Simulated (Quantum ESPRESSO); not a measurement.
# Core-hole calculation of the Y L₃ edge in YN (Fm-3m)

Aim: the near-edge shape at the Y L₃ edge of YN (Fm-3m), and what the core hole does to it.

Program: Quantum ESPRESSO 7.5. Level of theory: X-ray absorption near-edge structure, plane-wave PAW PBE, one-electron final states by a Lanczos continued fraction. Results are calculated unless marked as measured.

## 1. The structure

The structure is cubic, space group Fm-3m (No. 225). Conventional cell: a = 4.877 Å, b = 4.877 Å, c = 4.877 Å, α = 90.00°, β = 90.00°, γ = 90.00°. Nearest to Y lie 6 N at 2.44 Å. N has 6 Y at 2.44 Å nearest. Farther neighbours and most contacts between anions are not listed.

## 2. The field without a hole

A plain self-consistent run shows whether there is a gap, which decides the set-up of the core-hole run.

The PAW data sets are made with ld1.x, with reconstruction data.

scf.in

```
&control
   calculation='scf', prefix='x', pseudo_dir='../pp', outdir='tmp', tprnfor=.true.
/
&system
   ibrav=0, nat=2, ntyp=2, nbnd=12
   ecutwfc=44, ecutrho=360
   occupations='smearing', smearing='mv', degauss=0.015
/
&electrons
   conv_thr=2.0e-08, electron_maxstep=120
   mixing_beta=0.5
/
ATOMIC_SPECIES
Y3 1.0 Y.pbe-spn-kjpaw.UPF
N 1.0 N.pbe-n-kjpaw.UPF
CELL_PARAMETERS angstrom
  0.00000000 2.43850000 2.43850000
  2.43850000 0.00000000 2.43850000
  2.43850000 2.43850000 0.00000000
ATOMIC_POSITIONS crystal
Y3   0.00000000 0.00000000 0.00000000
N    0.50000000 0.50000000 0.50000000
K_POINTS automatic
9 9 9 0 0 0
```

The run is started by

```
> OMP_NUM_THREADS=1 mpirun --oversubscribe --bind-to none -np 4 pw.x -nk 4 -in scf.in > scf.out
```

Log:

```text
     [... banner and references ...]
using ibrav=0 with symmetry is DISCOURAGED, use correct ibrav instead

     G-vector sticks info
     --------------------

     Using Slab Decomposition

     bravais-lattice index     =            0
     lattice parameter (alat)  =       6.5168  a.u.
     unit-cell volume          =     195.7018 (a.u.)^3
     number of atoms/cell      =            2
     number of atomic types    =            2
     number of electrons       =        16.00
     number of Kohn-Sham states=           12
     kinetic-energy cutoff     =      44.0000  Ry
     charge density cutoff     =     360.0000  Ry
     scf convergence threshold =      2.0E-08
     mixing beta               =       0.5000
     number of iterations used =            8  plain     mixing
     Exchange-correlation= SLA  PW   PBX  PBC
                           (   1   4   3   4   0   0   0)

     celldm(1)=   6.516833  celldm(2)=   0.000000  celldm(3)=   0.000000
     celldm(4)=   0.000000  celldm(5)=   0.000000  celldm(6)=   0.000000

     crystal axes: (cart. coord. in units of alat)
               a(1) = (   0.000000   0.707107   0.707107 )
               a(2) = (   0.707107   0.000000   0.707107 )
               a(3) = (   0.707107   0.707107   0.000000 )

     reciprocal axes: (cart. coord. in units 2 pi/alat)
               b(1) = ( -0.707107  0.707107  0.707107 )
               b(2) = (  0.707107 -0.707107  0.707107 )
               b(3) = (  0.707107  0.707107 -0.707107 )

     ../pp/Y.pbe-spn-kjpaw.UPF
     Pseudo is Projector augmented-wave + core cor, Zval = 11.0
     Shape of augmentation charge: PSQ
     Using radial grid of 1223 points,  6 beta functions with:
                l(1) =   0
                l(2) =   0
                l(3) =   1
                l(4) =   1
                l(5) =   2
                l(6) =   2
     Q(r) pseudized with 0 coefficients

     ../pp/N.pbe-n-kjpaw.UPF
     Pseudo is Projector augmented-wave + core cor, Zval =  5.0
     Shape of augmentation charge: PSQ
     Using radial grid of 1085 points,  4 beta functions with:
                l(1) =   0
                l(2) =   0
                l(3) =   1
                l(4) =   1
     Q(r) pseudized with 0 coefficients

     atomic species   valence    mass     pseudopotential
     Y3               11.00     1.00000     Y ( 1.00)
     N                 5.00     1.00000     N ( 1.00)

     48 Sym. Ops., with inversion, found

   Cartesian axes

     site n.     atom                  positions (alat units)
         1        Y3     tau(   1) = (   0.0000000   0.0000000   0.0000000  )
         2        N      tau(   2) = (   0.7071068   0.7071068   0.7071068  )

     number of k points=    35  Marzari-Vanderbilt smearing, width (Ry)=  0.0150
                       cart. coord. in units 2pi/alat
        k(    1) = (   0.0000000   0.0000000   0.0000000), wk =   0.0027435
        k(    2) = (   0.0785674   0.0785674  -0.0785674), wk =   0.0219479
        k(    3) = (   0.1571348   0.1571348  -0.1571348), wk =   0.0219479
        k(    4) = (   0.2357023   0.2357023  -0.2357023), wk =   0.0219479
        k(    5) = (   0.3142697   0.3142697  -0.3142697), wk =   0.0219479
[...]
k(   33) = (  -0.0785674  -0.5499719   0.7071068), wk =   0.0658436
        k(   34) = (  -0.0000000  -0.4714045   0.6285394), wk =   0.0658436
        k(   35) = (  -0.0785674  -0.3928371   0.7071068), wk =   0.0658436

     Dense  grid:    22419 G-vectors     FFT dimensions: (  40,  40,  40)

     Smooth grid:     7727 G-vectors     FFT dimensions: (  27,  27,  27)

     Initial potential from superposition of free atoms

     starting charge      15.9959, renormalised to      16.0000
     Starting wfcs are   17 randomized atomic wfcs
     Checking if some PAW data can be deallocated...

     per-process dynamical memory:    26.4 Mb

     Self-consistent Calculation

[...]
total energy              =    -311.07385658 Ry
     estimated scf accuracy    <       0.00009902 Ry

     iteration #  6     ecut=    44.00 Ry     beta= 0.50
     Davidson diagonalization with overlap
     ethr =  6.19E-07,  avg # of iterations =  4.1

     WARNING: integrated charge=    15.99995893, expected=    16.00000000

     total energy              =    -311.07389415 Ry
     estimated scf accuracy    <       0.00014128 Ry

     iteration #  7     ecut=    44.00 Ry     beta= 0.50
     Davidson diagonalization with overlap
     ethr =  6.19E-07,  avg # of iterations =  2.0

     WARNING: integrated charge=    16.00000199, expected=    16.00000000

     total energy              =    -311.07390643 Ry
     estimated scf accuracy    <       0.00000693 Ry

     iteration #  8     ecut=    44.00 Ry     beta= 0.50
     Davidson diagonalization with overlap
     ethr =  4.33E-08,  avg # of iterations =  3.1

     WARNING: integrated charge=    16.00000544, expected=    16.00000000

     total energy              =    -311.07390743 Ry
     estimated scf accuracy    <       0.00000041 Ry

     iteration #  9     ecut=    44.00 Ry     beta= 0.50
     Davidson diagonalization with overlap
     ethr =  2.55E-09,  avg # of iterations =  2.5

     End of self-consistent calculation

          k = 0.0000 0.0000 0.0000 (   941 PWs)   bands (ev):

   -28.4906  -8.1385  -8.1385  -8.1385  -0.6256  12.2915  12.2915  12.2915
    15.4430  15.4430  15.4431  16.5232

          k = 0.0786 0.0786-0.0786 (   950 PWs)   bands (ev):

   -28.4764  -8.2940  -8.1486  -8.1486  -0.4109  11.5437  11.8772  11.8772
    15.5383  15.7463  15.7463  17.2178

          k = 0.1571 0.1571-0.1571 (   953 PWs)   bands (ev):

   -28.4399  -8.6593  -8.1741  -8.1741   0.1158  10.1845  11.0925  11.0925
    15.8430  16.5399  16.5399  18.5831

          k = 0.2357 0.2357-0.2357 (   956 PWs)   bands (ev):

   -28.3981  -9.0358  -8.2027  -8.2027   0.7039   8.9876  10.4255  10.4255
    16.5853  17.6284  17.6284  19.5646

          k = 0.3143 0.3143-0.3143 (   969 PWs)   bands (ev):

   -28.3705  -9.2642  -8.2212  -8.2212   1.0943   8.2897  10.0618  10.0618
    17.6881  18.5564  18.5564  19.3259

          k = 0.1571 0.0000-0.0000 (   945 PWs)   bands (ev):

[...]
k =-0.2357-0.3928 0.3928 (   962 PWs)   bands (ev):

[...]
k =-0.1571-0.3143 0.3143 (   959 PWs)   bands (ev):

[...]
k =-0.0786-0.2357 0.2357 (   960 PWs)   bands (ev):

[...]
k =-0.0000-0.1571 0.1571 (   957 PWs)   bands (ev):

[...]
k =-0.1571-0.4714 0.4714 (   965 PWs)   bands (ev):

[...]
k = 0.3143 0.1571-0.0000 (   961 PWs)   bands (ev):

[...]
k = 0.3928 0.2357-0.0786 (   968 PWs)   bands (ev):

[...]
k = 0.4714 0.1571-0.0000 (   963 PWs)   bands (ev):

[...]
k =-0.0786-0.5500 0.7071 (   969 PWs)   bands (ev):

   -28.3317  -8.9488  -8.5271  -8.4875   0.0274  10.5443  11.1127  11.2014
    13.7891  19.0045  19.5001  20.3736

          k =-0.0000-0.4714 0.6285 (   973 PWs)   bands (ev):

   -28.3283  -8.8645  -8.6969  -8.4638   0.2039  10.3008  10.7133  10.9510
    14.8149  18.0177  19.7944  20.0441

          k =-0.0786-0.3928 0.7071 (   965 PWs)   bands (ev):

   -28.3298  -8.8401  -8.6876  -8.5029   0.3165  10.0214  10.6807  10.7834
    15.7996  16.9623  19.7044  20.1125

     the Fermi energy is    12.2118 ev

!    total energy              =    -311.07390753 Ry
     total all-electron energy =     -6880.495980 Ry
     estimated scf accuracy    <          1.1E-09 Ry
     smearing contrib. (-TS)   =       0.00031181 Ry
     internal energy E=F+TS    =    -311.07421934 Ry

     The total energy is F=E-TS. E is the sum of the following terms:
     one-electron contribution =      -5.26781285 Ry
     hartree contribution      =      12.56668513 Ry
     xc contribution           =     -23.78084306 Ry
     ewald contribution        =     -85.63843747 Ry
     one-center paw contrib.   =    -208.95381109 Ry

     convergence has been achieved in   9 iterations

     Forces acting on atoms (cartesian axes, Ry/au):

     atom    1 type  1   force =     0.00000000   -0.00000000    0.00000000
     atom    2 type  2   force =    -0.00000000    0.00000000   -0.00000000

     Total force =     0.000000     Total SCF correction =     0.000000

     XML data file, charge density, pseudopotentials, collected wavefunctions

=------------------------------------------------------------------------------=
   JOB DONE.
=------------------------------------------------------------------------------=
```

It took 4.3 s on 4 MPI ranks of Arm Neoverse V1, shared host; peak memory 0.07 GiB.

Absorbing atoms carry a label of their own (element plus a letter or digit), as the spectrum program needs them as separate species.

The mesh shows no gap, so the system is treated as a metal and the core electron is put at the Fermi level (neutral cell).

## 3. Spectrum without a core hole, Y atom 1

This cheap baseline ignores the attraction of the hole: it shows the absorber's empty states as they are in the ground state.

The absorber has 6 N at 2.44 Å (octahedral, site symmetry m-3m).

xspectra.in

```
&input_xspectra
   calculation='xanes_dipole', edge='L3'
   prefix='x', outdir='tmp', xiabs=1, xe0=12.2118
   xonly_plot=.false., x_save_file='xanes.sav'
   xniter=3000, xcheck_conv=20, xerror=0.005
   xcoordcrys=.false., xepsilon(1)=1, xepsilon(2)=0, xepsilon(3)=0
/
&plot
   xnepoint=413, xemin=-10, xemax=45, terminator=.true., cut_occ_states=.true.
   xgamma=0.4
/
&pseudos
   filecore='../Y.wfc'
/
&cut_occ
   cut_desmooth=0.1, cut_stepl=0.05, cut_stepu=0.05, cut_ierror=1e-5
/
8 8 8 0 0 0
```

The run is started by

```
> OMP_NUM_THREADS=1 mpirun --oversubscribe --bind-to none -np 4 xspectra.x -nk 4 -in xspectra.in > xspectra.out
```

Log:

```text
     [... banner and references ...]
Reading input_file

     calculation: xanes_dipole

     xepsilon  [cartesian coordinates]:   1.000000   0.000000   0.000000

     xonly_plot: FALSE
        => complete calculation: Lanczos + spectrum plot

     filecore (core-wavefunction file): ../Y.wfc

     main plot parameters:
        cut_occ_states: TRUE
        gamma_mode:  constant
        -> using xgamma [eV]:  0.40
        xemin [eV]: -10.00
        xemax [eV]:  45.00
        xnepoint:  413
        xe0 [eV]:  12.211800 (energy zero read in input file)

[...]
Results of STEP 1 successfully written in x_save_file
     x_save_file name:
     ->  xanes.sav
     x_save_file version:  2

     ... End STEP 1 ...

     ... Begin STEP 2 ...

     The spectrum is calculated using the following parameters:
        xe0 [eV]:   12.2118
        the occupied states are elimintate from the spectrum
        xemin [eV]: -10.00
        xemax [eV]:  45.00
        xnepoint:  413
        constant broadening parameter [eV]:    0.400
        Core level energy [eV]:  -2080.
         (from electron binding energy of neutral atoms in X-ray data booklet)

     Cross-section successfully written in xanes.dat

     ... End STEP 2 ...

                                END JOB XSpectra
```

Elapsed: 47 s, on 4 MPI ranks; peak memory 0.1 GiB.

The core hole lives too briefly for so narrow a line (tabulated full width 1.5 eV). The run keeps xgamma small, and the tables are broadened afterwards: Lorentzian half width 0.75 eV up to 4 eV, rising linearly to 1.75 eV at 25 eV (not a setting of the program: the run's 0.4 eV curve was folded afterwards with a further Lorentzian).

The Y L₃ spectrum, Y atom 1, no core hole (energy from the energy zero of the input (xe0, at the border of filled and empty states); intensity scaled to a mean of 1 over the first 20 eV; folded afterwards to Lorentzian half width 0.75 eV up to 4 eV, rising linearly to 1.75 eV at 25 eV; the points at xe0, where the cut of filled states can leave a spike, are interpolated):

| E (eV) | intensity |
| --- | --- |
| -2.00 | 0.08 |
| -1.25 | 0.10 |
| -0.50 | 0.13 |
| 0.25 | 0.18 |
| 1.00 | 0.27 |
| 1.75 | 0.39 |
| 2.50 | 0.57 |
| 3.25 | 0.78 |
| 4.00 | 1.01 |
| 4.75 | 1.35 |
| 5.50 | 1.75 |
| 6.25 | 2.26 |
| 7.00 | 2.47 |
| 7.75 | 2.34 |
| 8.50 | 1.84 |
| 9.25 | 1.56 |
| 10.00 | 1.36 |
| 10.75 | 1.08 |
| 11.50 | 0.83 |
| 12.25 | 0.71 |
| 13.00 | 0.68 |
| 13.75 | 0.71 |
| 14.50 | 0.74 |
| 15.25 | 0.68 |
| 16.00 | 0.59 |
| 16.75 | 0.52 |
| 17.50 | 0.49 |
| 18.25 | 0.51 |
| 19.00 | 0.56 |
| 19.75 | 0.62 |
| 20.50 | 0.63 |
| 21.25 | 0.60 |
| 22.00 | 0.57 |
| 22.75 | 0.56 |
| 23.50 | 0.54 |
| 24.25 | 0.53 |
| 25.00 | 0.55 |
| 25.75 | 0.60 |
| 26.50 | 0.64 |
| 27.25 | 0.65 |
| 28.00 | 0.61 |
| 28.75 | 0.55 |
| 29.50 | 0.51 |
| 30.25 | 0.47 |
| 31.00 | 0.47 |
| 31.75 | 0.48 |

Main maxima below 30 eV (height): 7.2 eV (2.48), 14.4 eV (0.74), 20.2 eV (0.64) and 27.0 eV (0.65). At an L edge the dipole rule selects empty d (and weakly s) states on the absorber, and the strong line at the onset measures the empty part of its d band.

## 4. Reference energy of the supercell

The photon energy needs a difference of total energies, so the cell and mesh of the coming hole run are first run without a hole.

scf.in

```
&control
   calculation='scf', prefix='x', pseudo_dir='../pp', outdir='tmp', tprnfor=.true.
/
&system
   ibrav=0, nat=12, ntyp=2, nbnd=59
   ecutwfc=44, ecutrho=360
   occupations='smearing', smearing='mv', degauss=0.015
/
&electrons
   conv_thr=1.2e-07, electron_maxstep=120
   mixing_beta=0.5
/
ATOMIC_SPECIES
Y 1.0 Y.pbe-spn-kjpaw.UPF
N 1.0 N.pbe-n-kjpaw.UPF
CELL_PARAMETERS angstrom
  2.43850000 4.87700000 2.43850000
  2.43850000 -4.87700000 2.43850000
  2.43850000 -2.43850000 -4.87700000
ATOMIC_POSITIONS crystal
Y    0.00000000 0.00000000 0.00000000
Y    0.66666667 0.00000000 0.33333333
Y    0.50000000 0.50000000 0.00000000
Y    0.33333333 0.00000000 0.66666667
Y    0.16666667 0.50000000 0.33333333
Y    0.83333333 0.50000000 0.66666667
N    0.75000000 0.25000000 0.00000000
N    0.41666667 0.25000000 0.33333333
N    0.25000000 0.75000000 0.00000000
N    0.08333333 0.25000000 0.66666667
N    0.91666667 0.75000000 0.33333333
N    0.58333333 0.75000000 0.66666667
K_POINTS automatic
5 5 5 0 0 0
```

The run is started by

```
> OMP_NUM_THREADS=1 mpirun --oversubscribe --bind-to none -np 4 pw.x -nk 4 -in scf.in > scf.out
```

Log:

```text
     [... banner and references ...]
[banner, memory and clock lines left out]
Found identity + ( -0.3333  0.0000  0.3333) symmetry
     This is a supercell, fractional translations are disabled
     using ibrav=0 with symmetry is DISCOURAGED, use correct ibrav instead

     G-vector sticks info

     bravais-lattice index     =            0
     lattice parameter (alat)  =      11.2875  a.u.
     unit-cell volume          =    1174.2110 (a.u.)^3
[...]
atom    3 type  1   force =     0.00000000    0.00000000    0.00000000
[...]
atom   11 type  2   force =     0.00000109   -0.00000074   -0.00000014
     atom   12 type  2   force =    -0.00000014   -0.00000074    0.00000109

     Total force =     0.000033     Total SCF correction =     0.000124
     SCF correction compared to forces is large: reduce conv_thr to get better values

     XML data file, charge density, pseudopotentials, collected wavefunctions
[key lines of the parts left out:]
!    total energy              =   -1866.43808567 Ry
the Fermi energy is    12.3902 ev
convergence has been achieved in  14 iterations
```

Wall time 2.1 min (4 MPI ranks); peak memory 0.29 GiB; 8.2 min of CPU time.

Reference energy: -561683.428 eV with the cores included.

## 5. The atom with a core hole

The final state has one core electron fewer, so a PAW data set is made for an atom with that hole.

Y.pbe-spn-kjpaw-2pch.ld1.in

```
&input
   title='Y', zed=39., rel=1, iswitch=3, dft='PBE',
   config='1s2 2s2 2p5 3s2 3p6 3d10 4s2 4p6 5s2 5p0 4d2'
/
&inputp
   file_pseudopw='Y.pbe-spn-kjpaw-2pch.UPF', author='',
   lpaw=.true.,
   pseudotype=3,
   lloc=-1,
   rcloc=1.6,
   which_augfun='PSQ',
   rmatch_augfun_nc=.true.,
   nlcc=.true.,
   new_core_ps=.true.,
   rcore=1.2,
   tm=.true.,
   zval=12,
   lgipaw_reconstruction=.true., use_paw_as_gipaw=.true.
/
6
4S  1  0  2.00  0.00  1.08  1.40  0.0
5S  2  0  2.00  0.00  1.08  1.40  0.0
4P  2  1  6.00  0.00  1.17  1.60  0.0
5P  3  1  0.00  0.00  1.17  1.60  0.0
4D  3  2  2.00  0.00  1.08  1.80  0.0
4D  3  2  0.00  0.50  1.08  1.80  0.0
```

The run is started by

```
> ld1.x < Y.pbe-spn-kjpaw-2pch.ld1.in > Y.pbe-spn-kjpaw-2pch.ld1.out
```

Log:

```text
     [... banner and references ...]
PAW data will be used for GIPAW calculation
     --------------------------- All-electron run ----------------------------

     Y
     scalar relativistic calculation

     atomic number is 39.00
     dft =PBE   lsd =0 sic =0 latt =0  beta=0.20 tr2=1.0E-14
     Exchange-correlation= PBE
                           (   1   4   3   4   0   0   0)
     mesh =1223 r(mesh) = 100.62879 a.u. xmin = -7.00 dx = 0.01250
     1 Ry =  13.60569312 eV, c = 137.03599908

     n l     nl                  e(Ry)          e(Ha)          e(eV)
     1 0     1S 1( 2.00)     -1249.9724      -624.9862    -17006.7411
     2 0     2S 1( 2.00)      -175.7287       -87.8644     -2390.9109
     2 1     2P 1( 5.00)      -157.8373       -78.9187     -2147.4864
[...]
3 2     3D 1(10.00)       -13.0298        -6.5149      -177.2801
[...]
final scf error:  9.3E-15 reached in  27 iterations

     Etot =   -6616.191167 Ry,   -3308.095584 Ha,  -90017.866663 eV

     Ekin =    6795.554300 Ry,    3397.777150 Ha,   92458.226407 eV
     Encl =  -15890.471362 Ry,   -7945.235681 Ha, -216200.876934 eV
     Eh   =    2690.200884 Ry,    1345.100442 Ha,   36602.047673 eV
     Exc  =    -211.474989 Ry,    -105.737495 Ha,   -2877.263809 eV

     normalization and overlap integrals

     s(1S/1S) =  1.000000  <r> =   0.0381  <r2> =    0.0020  r(max) =   0.0247
     s(1S/2S) = -0.007748
     s(1S/3S) = -0.003107
     s(1S/4S) = -0.001223
[...]
s(2S/2S) =  1.000000  <r> =   0.1661  <r2> =    0.0325  r(max) =   0.1404
[...]
s(2P/2P) =  1.000000  <r> =   0.1444  <r2> =    0.0254  r(max) =   0.1121
     s(2P/3P) = -0.001535
     s(2P/4P) = -0.000528
     s(2P/5P) = -0.000123
[...]
Encl =  -15890.471362 Ry,   -7945.235681 Ha, -216200.876934 eV
     Eh   =    2690.200884 Ry,    1345.100442 Ha,   36602.047673 eV
     Exc  =    -211.474989 Ry,    -105.737495 Ha,   -2877.263809 eV

     normalization and overlap integrals

[...]
s(3S/5S) = -0.000135
[...]
s(3P/5P) = -0.000084
     s(3D/3D) =  1.000000  <r> =   0.4519  <r2> =    0.2467  r(max) =   0.3496
     s(3D/4D) = -0.000184
     s(4S/4S) =  1.000000  <r> =   1.2291  <r2> =    1.7132  r(max) =   1.0903
     s(4S/5S) = -0.000073
     s(4P/4P) =  1.000000  <r> =   1.3794  <r2> =    2.1846  r(max) =   1.1900
     s(4P/5P) = -0.000044
     s(5S/5S) =  1.000000  <r> =   3.7819  <r2> =   16.3411  r(max) =   3.1945
     s(5P/5P) =  1.000000  <r> =   5.1983  <r2> =   31.4490  r(max) =   4.1534
     s(4D/4D) =  1.000000  <r> =   2.2509  <r2> =    6.3418  r(max) =   1.5864

     ------------------------ End of All-electron run ------------------------

     ---------------------- Testing the pseudopotential ----------------------

     Y
     scalar relativistic calculation

     atomic number is 39.00   valence charge is 12.00
     dft = SLA  PW   PBX  PBC   lsd =0 sic =0 latt =0  beta=0.20 tr2=1.0E-14
     mesh =1223 r(mesh) = 100.62879 xmin = -7.00 dx = 0.01250

     n l     nl             e AE (Ry)        e PS (Ry)    De AE-PS (Ry)
[...]
3 1     5P   1( 0.00)       -0.10777       -0.10777       -0.00000
     3 2     4D   1( 2.00)       -0.28399       -0.28398       -0.00001

     eps = 6.7E-16  iter =  6

     Etot =   -6616.191167 Ry,   -3308.095584 Ha,  -90017.866663 eV
     Etotps =  -289.810024 Ry,    -144.905012 Ha,   -3943.066248 eV

     Ekin =     134.751273 Ry,      67.375637 Ha,    1833.384473 eV
     Encl =    -286.604032 Ry,    -143.302016 Ha,   -3899.446514 eV
     Ehrt =      73.517886 Ry,      36.758943 Ha,    1000.261792 eV
     Ecxc =    -211.475150 Ry,    -105.737575 Ha,   -2877.266000 eV
     (Ecc =      -4.934715 Ry,      -2.467357 Ha,     -67.140213 eV)

     ---------------------- End of pseudopotential test ----------------------
```

Wall time 0.84 s (1 MPI rank); peak memory 0.13 GiB.

(Part 1 of 3 ends here.)

[Banner, clock and machine lines of the logs are left out without a mark of their own.]

[Logs are printed without paths, hosts, clocks, repeated set-up lines and the standing remarks that a program may print on its own settings, such as how far it seeks lower states.]

[Hosts, paths, dates, database ids (printed as entryN), source tags and the programs' standing remarks are cut or masked in the printed files.]

[Lists of maxima count a maximum above −3 eV only where it reaches 4 % of the highest in the window and stands out from its surroundings by 2 % of it (1.5 % where it reaches 55 %); shoulders and weaker maxima are passed over, and of the rest the first, up to two pre-edge ones and the few strongest are named.]
